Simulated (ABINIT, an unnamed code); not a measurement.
**Converging GW for CsI (Pm-3m) in ABINIT**

Wanted: a converged G0W0 gap of CsI (Pm-3m), or an estimate of the limit.

Program: ABINIT 10.8.3. Level of theory: PBE and many-body steps on it, plane waves. Results are calculated unless marked as measured.

### 1. Starting point

Symmetry: Pm-3m, No. 221, cubic system. Conventional cell: a = 4.567 Å, b = 4.567 Å, c = 4.567 Å, α = 90.00°, β = 90.00°, γ = 90.00°. Nearest to Cs lie 8 I at 3.95 Å. Nearest to I lie 8 Cs at 3.95 Å. Farther neighbours and most contacts between anions are not listed.

The cell and positions come from the Crystallography Open Database and are kept as given unless a step says otherwise. Spin-orbit coupling is left out unless a step names it.

### 2. Empty states on the mesh, 4×4×4 mesh, 578 bands

This step: ABINIT 10.8.3; DFT, PBE, plane waves, norm-conserving pseudopotentials.

The sums over transitions need many empty states on a uniform mesh; this step solves for them.

Input file run.abi:

```
acell 3*1.0 Angstrom
rprim 
  4.566700000000 0.000000000000 0.000000000000
  0.000000000000 4.566700000000 0.000000000000
  0.000000000000 0.000000000000 4.566700000000
ntypat 2
znucl 55 53
natom 2
typat 1 2
xred 
  0.000000000000 0.000000000000 0.000000000000
  0.500000000000 0.500000000000 0.500000000000
pp_dirpath "pseudos"
pseudos "Cs.upf, I.upf"
ecut 31
ngkpt 4 4 4
nshiftk 1
shiftk 0 0 0
kptopt 1
chksymbreak 0
iscf -2
irdden 1
istwfk *1
nband 578
nbdbuf 52
tolwfr 1e-09
nstep 60
prtvol 0
indata_prefix "in"
outdata_prefix "out"
tmpdata_prefix "tmp"
```

On the command line:

```console
OMP_NUM_THREADS=1 mpirun -n 4 abinit run.abi > log
```

Numbers of over 12 decimals in the logs are rounded to 6 here.

The log of the run:

```text
.Version 10.8.3 of ABINIT. v10.8.2 released Aug 2026.

 Symmetries : space group Pm -3 m (#221); Bravais cP (primitive cubic)
[... echo of the input left out ...]
== DATASET  1 ==================================================================
-   mpi_nproc: 4, omp_nthreads: 1 (-1 if OMP is not activated)

--- !DatasetInfo
iteration_state: {dtset: 1, }
dimensions: {natom: 2, nkpt: 10, mband: 578, nsppol: 1, nspinor: 1, nspden: 1, mpw: 5400, }
cutoff_energies: {ecut:  31.0, pawecutdg:  -1.0, }
[...]
6.66488    6.66488    6.68612    6.68612    6.68616    6.72600    6.74883    6.74923
   6.75013    6.75650    6.75697    6.75849    6.75982    6.76420    6.77523    6.77687
   6.77807    6.78711
 prteigrs : prtvol=0 or 1, do not print more k-points.

== END DATASET(S) ==============================================================
================================================================================

 -outvars: echo values of variables after computation  --------
            nband         578
             nkpt          10
          spgroup         221
 [... the other variables as echoed above ...]

 Calculation completed.
```

The job ended after 14 min (4 MPI ranks of Arm Neoverse V1, shared host; peak memory 0.8 GiB; 58 min of CPU time).

Numbers from this step:

```
gap                                                           : 3.883 eV
k of the valence top                                          : 0.5, 0.5, 0
k of the conduction bottom                                    : 0, 0, 0
least direct gap                                              : 3.969 eV
k points computed                                             : 10
lowest point of the top converged band, above the valence top : 170.3732 eV
```

On this mesh the gap is 3.883 eV.

The density comes from a self-consistent run that is not shown.

### 3. Screening, 4×4×4 mesh, 72 bands, screening to 114.3 eV

The RPA dielectric matrix is built and inverted for each q.

This step: RPA screening on PBE, plane waves, norm-conserving pseudopotentials.

run.abi: that of step 2 with these lines changed.

```diff
@@ -20,10 +20,11 @@
 chksymbreak 0
-iscf -2
-irdden 1
 istwfk *1
-nband 578
-nbdbuf 52
-tolwfr 1e-09
-nstep 60
-prtvol 0
+occopt 1
+irdwfk 1
+optdriver 3
+nband 72
+ecuteps 4.2
+inclvkb 2
+awtr 1
+symchi 1
 indata_prefix "in"
```

The log of the run:

```text
.Version 10.8.3 of ABINIT. v10.8.2 released Aug 2026.

 Symmetries : space group Pm -3 m (#221); Bravais cP (primitive cubic)
[... echo of the input left out ...]
== DATASET  1 ==================================================================
-   mpi_nproc: 4, omp_nthreads: 1 (-1 if OMP is not activated)

--- !DatasetInfo
iteration_state: {dtset: 1, }
dimensions: {natom: 2, nkpt: 10, mband: 72, nsppol: 1, nspinor: 1, nspden: 1, mpw: 5400, }
cutoff_energies: {ecut:  31.0, pawecutdg:  -1.0, }
electrons: {nelect:   1.60000000E+01, charge:   0.00000000E+00, occopt:   1.00000000E+00, tsmear:   1.00000000E-02, }

 SCREENING: Calculation of the susceptibility and dielectric matrices

 Based on a program developped by R.W. Godby, V. Olevano, G. Onida, and L. Reining.
 Incorporated in ABINIT by V. Olevano, G.-M. Rignanese, and M. Torrent.
.Using double precision arithmetic ; gwpc =  8

[... cell and pseudopotentials left out ...]
--------------------------------------------------------------------------------

 ==== K-mesh for the wavefunctions ====
 Number of points in the irreducible wedge :    10
[... list of points left out ...]
 Together with 48 symmetry operations and time-reversal symmetry
 yields    64 points in the full Brillouin Zone.

 ==== Q-mesh for the screening function ====
 Number of points in the irreducible wedge :    10
[... list of points left out ...]
 Together with 48 symmetry operations and time-reversal symmetry
 yields    64 points in the full Brillouin Zone.

 setmesh: FFT mesh size selected  =    30x   30x   30
          total number of points  =        27000

 vcoul_init : cutoff-mode = AUXILIARY_FUNCTION
 q-points for optical limit:   1
     1)      0.000010    0.000020    0.000030

- screening: taking advantage of time-reversal symmetry
- Maximum band index for partially occupied states nbvw = 8
- Remaining bands to be divided among processors   nbcw = 64
- Number of bands treated by each node ~16

 Number of electrons calculated from density =   16.0000; Expected =   16.0000
 average of density, n =  0.024895
 r_s =    2.1245
 omega_plasma =   15.2200 [eV]

 calculating chi0 at frequencies [eV] :
  1    0.000000E+00    0.000000E+00
  2    0.000000E+00    1.521996E+01

--------------------------------------------------------------------------------
  q-point number  1        q = ( 0.000000, 0.000000, 0.000000) [r.l.u.]
--------------------------------------------------------------------------------
[... chi0 elements left out ...]
 For q-point:  0.000010 0.000020 0.000030
  dielectric constant =   3.1219
  dielectric constant without local fields =   3.8009

  Average fulfillment of the sum rule on Im[epsilon] for q-point    1 :     78.11  [%]
[... wings left out ...]
  q-point number  2        q = ( 0.250000, 0.000000, 0.000000) [r.l.u.]
--------------------------------------------------------------------------------
[... chi0 elements left out ...]
  Average fulfillment of the sum rule on Im[epsilon] for q-point    2 :     97.50  [%]

 [... 8 further q-points ...]
```

Wall time 24 s (4 MPI ranks); peak memory 0.92 GiB.

This step gave:

```yaml
eps_infinity_with_local_fields_on_this_mesh_along_the_program_s_q_direction: 3.122
the_same_without_local_fields: 3.801
plasma_frequency: 15.22 eV
plane_waves_in_the_screening_matrix: 251
```

Local fields lower ε∞ by 18 %.

### 4. 72 bands, 114.3 eV

The self-energy is evaluated for the states that the input lists, and the levels follow from it, in one-shot runs by the linearised quasiparticle equation.

This step: G0W0 on PBE, plane waves, norm-conserving pseudopotentials.

run.abi: that of step 3 with these lines changed.

```diff
@@ -23,8 +23,17 @@
 irdwfk 1
-optdriver 3
+optdriver 4
 nband 72
+gwcalctyp 0
+ecutsigx 31
+symsigma 1
+nkptgw 2
+kptgw 
+  0.5000000000 0.5000000000 0.0000000000
+  0.0000000000 0.0000000000 0.0000000000
+bdgw 
+  6 10
+  6 11
 ecuteps 4.2
-inclvkb 2
-awtr 1
-symchi 1
+irdscr 1
+ppmodel 1
 indata_prefix "in"
```

The log of the run:

```text
.Version 10.8.3 of ABINIT. v10.8.2 released Aug 2026.

 Symmetries : space group Pm -3 m (#221); Bravais cP (primitive cubic)
[... echo of the input left out ...]
== DATASET  1 ==================================================================
-   mpi_nproc: 4, omp_nthreads: 1 (-1 if OMP is not activated)

--- !DatasetInfo
iteration_state: {dtset: 1, }
dimensions: {natom: 2, nkpt: 10, mband: 72, nsppol: 1, nspinor: 1, nspden: 1, mpw: 5400, }
cutoff_energies: {ecut:  31.0, pawecutdg:  -1.0, }
electrons: {nelect:   1.60000000E+01, charge:   0.00000000E+00, occopt:   1.00000000E+00, tsmear:   1.00000000E-02, }

 SIGMA: Calculation of the GW corrections

 Based on a program developped by R.W. Godby, V. Olevano, G. Onida, and L. Reining.
 Incorporated in ABINIT by V. Olevano, G.-M. Rignanese, and M. Torrent.
.Using double precision arithmetic ; gwpc =  8

[... cell and pseudopotentials left out ...]
--------------------------------------------------------------------------------

 ==== K-mesh for the wavefunctions ====
 Number of points in the irreducible wedge :    10
[... list of points left out ...]
 Together with 48 symmetry operations and time-reversal symmetry
 yields    64 points in the full Brillouin Zone.

 ==== Q-mesh for screening function ====
 Number of points in the irreducible wedge :    10
[... list of points left out ...]
 Together with 48 symmetry operations and time-reversal symmetry
 yields    64 points in the full Brillouin Zone.

 vcoul_init : cutoff-mode = AUXILIARY_FUNCTION
 q-points for optical limit:   1
     1)      0.000010    0.000020    0.000030
 setmesh: FFT mesh size selected  =    45x   45x   45
          total number of points  =        91125

 Number of electrons calculated from density =   16.0000; Expected =   16.0000
 average of density, n =  0.024895
 r_s =    2.1245
 omega_plasma =   15.2200 [eV]

 === KS Band Gaps ===
  >>>> For spin  1
   Minimum direct gap =   3.9685 [eV], located at k-point      :   0.0000  0.0000  0.0000
   Fundamental gap    =   3.8826 [eV], Top of valence bands at :   0.5000  0.5000  0.0000
                                       Bottom of conduction at :   0.0000  0.0000  0.0000
 SIGMA fundamental parameters:
 PLASMON POLE MODEL  1
 number of plane-waves for SigmaX                 5257
 number of plane-waves for SigmaC and W            251
 number of plane-waves for wavefunctions          5257
 number of bands                                    72
 number of independent spin polarizations            1
 number of spinorial components                      1
 number of k-points in IBZ                          10
 number of q-points in IBZ                          10
 number of symmetry operations                      48
 number of k-points in BZ                           64
 number of q-points in BZ                           64
 number of frequencies for dSigma/dE                 9
 frequency step for dSigma/dE [eV]                0.25
 number of omega for Sigma on real axis              0
 max omega for Sigma on real axis  [eV]           0.00
 zcut for avoiding poles [eV]                     0.10

 EPSILON^-1 parameters (SCR file):
 dimension of the eps^-1 matrix on file            251
 dimension of the eps^-1 matrix used               251
 number of plane-waves for wavefunctions          5257
 number of bands                                    72
 number of q-points in IBZ                          10
 number of frequencies                               2
 number of real frequencies                          1
 number of imag frequencies                          1

 matrix elements of self-energy operator (all in [eV])

 Perturbative Calculation

--- !SelfEnergy_ee
iteration_state: {dtset: 1, }
kpoint     : [   0.500,    0.500,    0.000, ]
spin       : 1
KS_gap     :    4.255
QP_gap     :    5.911
Delta_QP_KS:    1.656
data: !SigmaeeData |
     Band     E0 <VxcDFT>   SigX SigC(E0)      Z dSigC/dE  Sig(E)    E-E0       E
        6   0.521 -10.693 -14.016   1.890   0.800  -0.250 -11.839  -1.146  -0.626
        7   0.521 -10.693 -14.016   1.890   0.800  -0.250 -11.839  -1.146  -0.626
        8   1.377 -11.175 -14.175   1.765   0.805  -0.243 -12.169  -0.994   0.383
        9   5.632  -6.875  -3.183  -2.908   0.844  -0.185  -6.213   0.662   6.293
       10   6.310  -7.494  -3.617  -2.900   0.841  -0.189  -6.672   0.822   7.132

--- !SelfEnergy_ee
iteration_state: {dtset: 1, }
kpoint     : [   0.000,    0.000,    0.000, ]
spin       : 1
KS_gap     :    3.968
QP_gap     :    5.617
Delta_QP_KS:    1.648
data: !SigmaeeData |
     Band     E0 <VxcDFT>   SigX SigC(E0)      Z dSigC/dE  Sig(E)    E-E0       E
        6   1.291 -11.162 -14.184   1.770   0.805  -0.242 -12.170  -1.008   0.282
        7   1.291 -11.162 -14.184   1.770   0.805  -0.242 -12.170  -1.008   0.282
        8   1.291 -11.162 -14.184   1.770   0.805  -0.242 -12.170  -1.008   0.282
        9   5.259  -6.867  -3.168  -2.944   0.847  -0.181  -6.228   0.640   5.899
       10   5.570  -6.929  -3.251  -2.866   0.842  -0.187  -6.245   0.684   6.254
       11   5.570  -6.929  -3.251  -2.866   0.842  -0.187  -6.245   0.684   6.254

== END DATASET(S) ==============================================================
================================================================================

 -outvars: echo values of variables after computation  --------
           etotal      0.0000000000E+00
            nband          72
             nkpt          10
          spgroup         221
 [... the other variables as echoed above ...]

 Calculation completed.
```

It took 12 s on 4 MPI ranks; peak memory 0.94 GiB; 48 s of CPU time.

Numbers from this step:

- G0W0 gap on the points computed: 5.516 eV
- starting gap on the mesh: 3.883 eV
- k of the valence top: 0.5, 0.5, 0
- k of the conduction bottom: 0, 0, 0
- Z at the valence top: 0.805
- Z at the conduction bottom: 0.847
- least direct G0W0 gap on the computed points: 5.617 eV

The gap on the mesh goes from 3.88 eV to 5.52 eV, a correction of +1.63 eV.

### 5. Screening, 4×4×4 mesh, 219 bands, screening to 212.2 eV

This step: RPA screening on PBE, plane waves, norm-conserving pseudopotentials.

run.abi: that of step 4 with these lines changed.

```diff
@@ -23,17 +23,8 @@
 irdwfk 1
-optdriver 4
-nband 72
-gwcalctyp 0
-ecutsigx 31
-symsigma 1
-nkptgw 2
-kptgw 
-  0.5000000000 0.5000000000 0.0000000000
-  0.0000000000 0.0000000000 0.0000000000
-bdgw 
-  6 10
-  6 11
-ecuteps 4.2
-irdscr 1
-ppmodel 1
+optdriver 3
+nband 219
+ecuteps 7.8
+inclvkb 2
+awtr 1
+symchi 1
 indata_prefix "in"
```

The log of the run:

```text
.Version 10.8.3 of ABINIT. v10.8.2 released Aug 2026.

 Symmetries : space group Pm -3 m (#221); Bravais cP (primitive cubic)
[... echo of the input left out ...]
== DATASET  1 ==================================================================
-   mpi_nproc: 4, omp_nthreads: 1 (-1 if OMP is not activated)

--- !DatasetInfo
iteration_state: {dtset: 1, }
dimensions: {natom: 2, nkpt: 10, mband: 219, nsppol: 1, nspinor: 1, nspden: 1, mpw: 5400, }
cutoff_energies: {ecut:  31.0, pawecutdg:  -1.0, }
electrons: {nelect:   1.60000000E+01, charge:   0.00000000E+00, occopt:   1.00000000E+00, tsmear:   1.00000000E-02, }

 SCREENING: Calculation of the susceptibility and dielectric matrices

 Based on a program developped by R.W. Godby, V. Olevano, G. Onida, and L. Reining.
 Incorporated in ABINIT by V. Olevano, G.-M. Rignanese, and M. Torrent.
.Using double precision arithmetic ; gwpc =  8

[... cell and pseudopotentials left out ...]
--------------------------------------------------------------------------------

 ==== K-mesh for the wavefunctions ====
 Number of points in the irreducible wedge :    10
[... list of points left out ...]
 Together with 48 symmetry operations and time-reversal symmetry
 yields    64 points in the full Brillouin Zone.

 ==== Q-mesh for the screening function ====
 Number of points in the irreducible wedge :    10
[... list of points left out ...]
 Together with 48 symmetry operations and time-reversal symmetry
 yields    64 points in the full Brillouin Zone.

 setmesh: FFT mesh size selected  =    36x   36x   36
          total number of points  =        46656

 vcoul_init : cutoff-mode = AUXILIARY_FUNCTION
 q-points for optical limit:   1
     1)      0.000010    0.000020    0.000030

- screening: taking advantage of time-reversal symmetry
- Maximum band index for partially occupied states nbvw = 8
- Remaining bands to be divided among processors   nbcw = 211
- Number of bands treated by each node ~52

 Number of electrons calculated from density =   16.0000; Expected =   16.0000
 average of density, n =  0.024895
 r_s =    2.1245
 omega_plasma =   15.2200 [eV]

 calculating chi0 at frequencies [eV] :
  1    0.000000E+00    0.000000E+00
  2    0.000000E+00    1.521996E+01

--------------------------------------------------------------------------------
  q-point number  1        q = ( 0.000000, 0.000000, 0.000000) [r.l.u.]
--------------------------------------------------------------------------------
[... chi0 elements left out ...]
 For q-point:  0.000010 0.000020 0.000030
  dielectric constant =   3.1232
  dielectric constant without local fields =   3.8027

  Average fulfillment of the sum rule on Im[epsilon] for q-point    1 :     98.23  [%]
[... wings left out ...]
  q-point number  2        q = ( 0.250000, 0.000000, 0.000000) [r.l.u.]
--------------------------------------------------------------------------------
[... chi0 elements left out ...]
  Average fulfillment of the sum rule on Im[epsilon] for q-point    2 :    106.32  [%]

 [... 8 further q-points ...]
```

Run time: 4 min. Hardware: 4 MPI ranks; peak memory 2.5 GiB; 16 min of CPU time.

Numbers from this step:

```yaml
eps_infinity_with_local_fields_on_this_mesh_along_the_program_s_q_direction: 3.123
the_same_without_local_fields: 3.803
plasma_frequency: 15.22 eV
plane_waves_in_the_screening_matrix: 691
```

(Continued in part 2 of 2.)

[Paths, hosts, dates, memory and timing lines, banners, echoed tables and standing remarks are left out of the program output.]

[Logs are printed without paths, hosts, clocks, repeated set-up lines and the standing remarks that a program may print on its own settings, such as how far it seeks lower states.]

[Runs of the session that timed out or met a known fault of the program may be left out.]

[Hosts, paths, dates, database ids (printed as entryN), source tags and the programs' standing remarks are cut or masked in the printed files.]

[G0W0 gaps are taken among the corrected bands and points alone; a level outside them can change the order at an edge.]

[Where the unnamed code stands beside ABINIT at settings called matched, ABINIT's density can come from a denser mesh and the files from another edition; pairs whose starting gaps differed by over 0.03 eV were left out, so agreement reads better than it is.]
